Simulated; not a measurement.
# What other settings do to the phonons of AlIr (Pm-3m), part 2 of 2

Which inputs matter for the phonons of AlIr (Pm-3m), and which break the run?

DFT PBEsol, scalar-relativistic, plane waves, PAW.

So far, highest frequency on the path or at a solved wavevector (cm⁻¹): step 3 (response at finite wavevector) 443.

**5. Test: a typed displacement of 0.03 Å**

The change under test: a typed displacement of 0.03 Å. A short step drowns in force noise and a long one picks up anharmonic terms. Against the base run the input also has finite displacements, to which this key belongs, in place of linear response, in a 2×2×2 supercell.

Input file input.yaml:

```yaml
crystal:
  lattice:
    - [2.9888346127, 0.0, 0.0]
    - [0.0, 2.9888346127, 0.0]
    - [0.0, 0.0, 2.9888346127]
  atoms:
    - { symbol: Al, position: [0.0, 0.0, 0.0] }
    - { symbol: Ir, position: [0.5, 0.5, 0.5] }
kpoints:
  mp_grid: { grid: [12, 12, 12] }
hamiltonian:
  xc: pbesol
scf:
  occupations: { method: methfessel_paxton, width: 0.15 }
output:
  eigenvalues: true
phonons:
  method: fd
  supercell: [2, 2, 2]
  temperatures: { t_max: 1000, t_step: 50 }
  qpath:
    path:
      - [[0.0, 0.0, 0.0], [0.0, 0.5, 0.0], [0.5, 0.5, 0.0], [0.0, 0.0, 0.0], [0.5, 0.5, 0.5], [0.0, 0.5, 0.0]]
      - [[0.5, 0.5, 0.5], [0.5, 0.5, 0.0]]
    npoints: 10
  amplitude: 0.03
```

Launch:

```console
$ dft run input.yaml --threads 4 --pin off --max-ram 7168MiB --backend cpu --events-out ev --progress --plain --runs-dir out
```

Numbers of over 12 decimals in the logs are rounded to 6 here.

What it wrote:

```text
[...]
Crystal: 16 atoms, lattice volume = 213.597 Å³
Basis set: ecut = 420 eV, 4139 PW (Γ), exchange–correlation on 80×80×80 points (8 copies of the dense FFT grid, shifted against one another)
Bands: 97, of which v1, the nominal top of the filled ones, is band 80 counted from 1 (79 counted from 0)
Symmetry: 384 space group operations
k-points: 20 of 216
[...]
SCF iter   1: F=—  HF=-98603.474478 eV  |F-HF|=—  |Δ(HF+E_count)|=         —  Δρ=2.57e-7  dr2=4.87e-11  ethr=6.25e-12  ⟨swp⟩=3.0  Hψ=4998  notcnv=0
[...]
SCF iter   2: F=-98603.474478 eV  HF=-98603.474478 eV  |F-HF|=2.91e-11  |Δ(HF+E_count)|=  1.46e-11  S|Δr|=    0.00e0  Δρ=1.42e-7  dr2=1.57e-11  ethr=1.00e-12  ⟨swp⟩=2.0  Hψ=3625  notcnv=0
SCF 1 converged in 2 iterations: F = -98603.474478 eV  dr2 = 1.57e-11
[...]
Crystal: 2 atoms, lattice volume = 26.700 Å³
Basis set: ecut = 420 eV, 485 PW (Γ), exchange–correlation on 40×40×40 points (8 copies of the dense FFT grid, shifted against one another)
Bands: 14, of which v1, the nominal top of the filled ones, is band 10 counted from 1 (9 counted from 0)
Symmetry: 48 space group operations
k-points: 84 of 1728
[...]
SCF iter   3: F=-12325.434310 eV  HF=-12325.434310 eV  |F-HF|=5.46e-11  |Δ(HF+E_count)|=  1.75e-10  S|Δr|=    0.00e0  Δρ=6.56e-7  dr2=1.16e-10  ethr=1.60e-12  ⟨swp⟩=1.0  Hψ=2697  notcnv=0
SCF 2 converged in 3 iterations: F = -12325.434310 eV  dr2 = 1.16e-10
[...]
Symmetry: 6 space group operations
k-points: 32 of 216 (time reversal used)
[...]
SCF iter   7: F=-98603.469645 eV  HF=-98603.469645 eV  |F-HF|=1.46e-11  |Δ(HF+E_count)|=  1.89e-10  S|Δr|=    0.00e0  Δρ=8.65e-8  dr2=1.88e-11  ethr=1.00e-12  ⟨swp⟩=4.2  Hψ=9986  notcnv=0
SCF 3 converged in 7 iterations: F = -98603.469645 eV  dr2 = 1.88e-11
[...]
SCF iter   7: F=-98603.467736 eV  HF=-98603.467736 eV  |F-HF|=0.00e0  |Δ(HF+E_count)|=  8.73e-11  S|Δr|=    0.00e0  Δρ=7.26e-8  dr2=2.51e-11  ethr=1.00e-12  ⟨swp⟩=4.0  Hψ=9303  notcnv=0
SCF 4 converged in 7 iterations: F = -98603.467736 eV  dr2 = 2.51e-11
SCF converged after 2 iterations
[...]
Free energy (F): -98603.474478 eV
[...]
Internal energy: -98603.490660 eV  (E = F + TS)
E sigma→0 (E₀):  -98603.478524 eV
Entropy (-TS):   0.016182 eV (1.011 meV/atom)
Fermi energy:    19.022399 eV
[...]
--- Band table (eV; the first three rows and the last of 20) ---
  k-point 0: bands = [... 76 lower, 17.4520, 18.7125, 18.7125, 18.7125, 18.8228, 18.8228, 19.2204, 19.2204, ... 13 higher]
  k-point 1: bands = [... 76 lower, 17.4320, 17.9872, 18.7198, 18.8153, 18.8645, 18.8645, 19.2080, 19.2217, ... 13 higher]
  k-point 2: bands = [... 76 lower, 17.8286, 17.8286, 18.7398, 18.7949, 19.0812, 19.0812, 19.2186, 19.2186, ... 13 higher]
  k-point 19: bands = [... 76 lower, 15.5030, 15.5030, 15.5030, 15.5030, 22.8284, 22.8284, 22.8284, 22.8284, ... 13 higher]
[...]
ASR residual: 1.786e-3 → 0.000e0 eV/Å²; symmetrization residual: 2.204e-4 eV/Å²
  largest component of a force at the reference: 7.9e-28 eV/Å
  ASR residual per site (eV/Å²): 1.72e-3 1.79e-3
  Γ frequencies (cm⁻¹): 0.00 0.00 0.00 292.88 292.88 292.88
[...]
```

The job ended after 27 s (4 threads of Arm Neoverse V2, shared host; peak memory 1.1 GiB).

Numbers from this step:

* atoms in the supercell: 16
* sum-rule residual before enforcement: 0.001786 eV/Å²
* highest frequency on the path or at a solved wavevector: 442.8 cm⁻¹
* mean frequency: 231.5 cm⁻¹
* highest optical mode at the zone centre (no LO-TO term): 292.9 cm⁻¹
* lowest optical zone-centre mode: 292.9 cm⁻¹

Patterns of degenerate modes are one choice out of their space. The modes at Γ (shares of kinetic energy by element, %):

```csv
mode,frequency (cm⁻¹),symmetry,Al %,Ir %
1,0.0,acoustic,12,88
2,0.0,acoustic,12,88
3,0.0,acoustic,12,88
4,292.9,T1u,88,12
5,292.9,T1u,88,12
6,292.9,T1u,88,12
```

With finite displacements and a typed displacement of 0.03 Å in place of linear response, the modes at Γ move by up to 0.4 cm⁻¹.

**6. Test: response accuracy high**

The change under test: response accuracy high. The key sets when the response loops end. Against the base run the input also has a 2×2×2 q mesh.

Edit input.yaml of step 5 so:

```diff
@@ -17,4 +17,4 @@
 phonons:
-  method: fd
-  supercell: [2, 2, 2]
+  method: dfpt
+  qmesh: [2, 2, 2]
   temperatures: { t_max: 1000, t_step: 50 }
@@ -25,2 +25,2 @@
     npoints: 10
-  amplitude: 0.03
+  response_accuracy: high
```

What it wrote:

```text
[...]
Crystal: 2 atoms, lattice volume = 26.700 Å³
Basis set: ecut = 420 eV, 485 PW (Γ), exchange–correlation on 40×40×40 points (8 copies of the dense FFT grid, shifted against one another)
Bands: 14, of which v1, the nominal top of the filled ones, is band 10 counted from 1 (9 counted from 0)
Symmetry: 48 space group operations
k-points: 84 of 1728
[...]
SCF iter   1: F=—  HF=-12325.434389 eV  |F-HF|=—  |Δ(HF+E_count)|=         —  Δρ=3.56e-3  dr2=1.70e-3  ethr=1.77e-3  ⟨swp⟩=4.2  Hψ=5479  notcnv=0
[...]
SCF iter   6: F=-12325.434310 eV  HF=-12325.434310 eV  |F-HF|=3.64e-12  |Δ(HF+E_count)|=  3.64e-11  S|Δr|=    0.00e0  Δρ=1.93e-7  dr2=1.73e-12  ethr=1.00e-12  ⟨swp⟩=5.3  Hψ=4779  notcnv=0
SCF 1 converged in 6 iterations: F = -12325.434310 eV  dr2 = 1.73e-12
[...]
SCF iter   2: F=-12325.434310 eV  HF=-12325.434310 eV  |F-HF|=5.46e-12  |Δ(HF+E_count)|=   6.91e-8  S|Δr|=    0.00e0  Δρ=1.38e-7  dr2=2.75e-12  ethr=1.00e-12  ⟨swp⟩=5.8  Hψ=4734  notcnv=0
SCF 2 converged in 2 iterations: F = -12325.434310 eV  dr2 = 2.75e-12
[...]
SCF converged after 6 iterations
[...]
Free energy (F): -12325.434310 eV
[...]
Internal energy: -12325.436333 eV  (E = F + TS)
E sigma→0 (E₀):  -12325.434815 eV
Entropy (-TS):   0.002023 eV (1.011 meV/atom)
Fermi energy:    19.022398 eV
[...]
--- Band table (eV; the first three rows and the last of 84) ---
  k-point 0: bands = [... 6 lower, 13.0591, 17.1656, 17.1656, 17.1656, 23.2053, 23.2053, 23.2053, 28.8319]
  k-point 1: bands = [... 6 lower, 13.1166, 16.9813, 16.9813, 17.1840, 22.5314, 23.4920, 23.4920, 28.4526]
  k-point 2: bands = [... 6 lower, 13.2368, 16.5389, 16.5389, 17.2349, 21.2145, 24.2398, 24.2398, 27.5510]
  k-point 83: bands = [... 6 lower, 12.1536, 18.8228, 18.8228, 20.0017, 20.9500, 20.9500, 20.9500, 25.5268]
[...]
ASR residual: 1.127e-4 → 0.000e0 eV/Å²; symmetrization residual: 1.141e-8 eV/Å²
  ASR residual per site (eV/Å²): 1.13e-4 1.46e-6
  Γ frequencies (cm⁻¹): 0.00 0.00 0.00 292.50 292.50 292.50
--- Phonons (arbitrary-q DFPT): 4 irreducible q on the 2×2×2 mesh ---
[...]
interpolated dispersion: 62 rows × 6 modes
[...]
```

It took 22 s on 4 threads; peak memory 0.66 GiB; 82 s of CPU time.

Numbers from this step:

```
sum-rule residual before enforcement                    : 1.13e-4 eV/Å²
highest frequency on the path or at a solved wavevector : 442.6 cm⁻¹
mean frequency                                          : 231.4 cm⁻¹
highest optical mode at the zone centre (no LO-TO term) : 292.5 cm⁻¹
lowest optical zone-centre mode                         : 292.5 cm⁻¹
lowest mode on the q mesh (acoustic modes at Γ apart)   : 111.1 cm⁻¹
```

Frequencies (cm⁻¹) solved at each irreducible wavevector; negative means imaginary. Frequencies by wavevector, by row:

```
q in reciprocal lattice units  star  mode 1  mode 2  mode 3  mode 4  mode 5  mode 6
                        0 0 0     1       0       0       0   292.5   292.5   292.5
                     0 0 -0.5     3   111.1   111.1   176.4   300.9   300.9   442.6
                  0 -0.5 -0.5     3   124.3   138.7   138.7     275     345     345
               -0.5 -0.5 -0.5     1     165     165     165   348.7   348.7   348.7
```

Patterns of degenerate modes are one choice out of their space. The modes at Γ (shares of kinetic energy by element, %):

```
mode  frequency (cm⁻¹)  symmetry  Al %  Ir %
   1               0.0  acoustic    12    88
   2               0.0  acoustic    12    88
   3               0.0  acoustic    12    88
   4             292.5       T1u    88    12
   5             292.5       T1u    88    12
   6             292.5       T1u    88    12
```

With response accuracy high the modes at Γ move by less than 0.1 cm⁻¹.

**7. What came out**

| Property | Result |
| --- | --- |
| highest optical mode at the zone centre (no LO-TO term), base | 292 cm⁻¹ |
| lowest optical zone-centre mode, base | 292 cm⁻¹ |
| highest optical mode at the zone centre (no LO-TO term), looser force threshold | 292 cm⁻¹ |
| lowest optical zone-centre mode, looser force threshold | 292 cm⁻¹ |
| highest optical mode at the zone centre (no LO-TO term), a typed displacement of 0.03 Å | 293 cm⁻¹ |
| lowest optical zone-centre mode, a typed displacement of 0.03 Å | 293 cm⁻¹ |
| highest optical mode at the zone centre (no LO-TO term), response accuracy high | 292 cm⁻¹ |
| lowest optical zone-centre mode, response accuracy high | 292 cm⁻¹ |

What this shows: With finite displacements and looser force threshold in place of linear response, the modes at Γ move by up to 0.8 cm⁻¹. With finite displacements and a typed displacement of 0.03 Å in place of linear response, the modes at Γ move by up to 0.4 cm⁻¹. With response accuracy high the modes at Γ move by less than 0.1 cm⁻¹. With no gap, or one that is small against the smearing, the frequencies hang on the k mesh and the smearing, most of all near Kohn anomalies. Spin-orbit coupling is left out, which can matter for the heavy elements here. These are harmonic frequencies at zero temperature: anharmonic shifts, linewidths and thermal expansion are left out.

[Logs are printed without paths, hosts, clocks, repeated set-up lines and the standing remarks that a program may print on its own settings, such as how far it seeks lower states.]

[Hosts, paths, dates, database ids (printed as entryN), source tags and the programs' standing remarks are cut or masked in the printed files.]
